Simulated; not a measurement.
G0W0 rungs for Zr3N4 (I-43d).

```
Zr N
1.0
    -3.37000    3.37000    3.37000
     3.37000   -3.37000    3.37000
     3.37000    3.37000   -3.37000
Zr N
6 8
Direct
  0.25000 0.62500 0.37500
  0.37500 0.25000 0.62500
  0.75000 0.87500 0.12500
  0.12500 0.75000 0.87500
  0.62500 0.37500 0.25000
  0.87500 0.12500 0.75000
  0.12600 0.12600 0.12600
  0.87400 0.50000 0.00000
  0.50000 0.00000 0.37400
  0.00000 0.87400 0.50000
  0.37400 0.50000 0.00000
  0.62600 0.62600 0.62600
  0.00000 0.37400 0.50000
  0.50000 0.00000 0.87400
```

The cell and positions come from the Crystallography Open Database and are kept as given unless a step says otherwise.

Runs so far (start PBE, PAW set soft_1 files, 4×4×4 mesh). Times are wall times on 1 × NVIDIA H100 80GB HBM3 (shared by 6 runs) with 2 threads of AMD EPYC 7R13 (Zen 3), shared host, good to a factor of about two.

```tsv
bands summed	cutoff (eV)	gap on the mesh (eV)	time
193	54	1.026	9.5 s
446	108	1.120	20 s
```

What should the next rung give, with 895 bands and screening to 180 eV, and where is the limit?

The error falls about as one over the bands when the cutoff rises with them. A line through the two highest rungs given predicts 1.155 eV; the run gave 1.254 eV, a miss of 0.099 eV, so the law fails here: the steps don't follow it yet. The two highest rungs put the limit near 1.388 eV, the pair below near 1.191 eV; neither can be trusted until a further rung is run.

Gaps are over the mesh's points; an edge off the mesh would be missed. Limits: not at the basis limit; no spin-orbit coupling; coarse k mesh.

[Paths, hosts, dates, memory and timing lines, banners, echoed tables and standing remarks are left out of the program output.]

[Logs are printed without paths, hosts, clocks, repeated set-up lines and the standing remarks that a program may print on its own settings, such as how far it seeks lower states.]

[Runs of the session that timed out or met a known fault of the program may be left out.]

[Cells called generated may have been cut or substituted from an entry of the Crystallography Open Database or the Materials Project.]

[Hosts, paths, dates, database ids (printed as entryN), source tags and the programs' standing remarks are cut or masked in the printed files.]
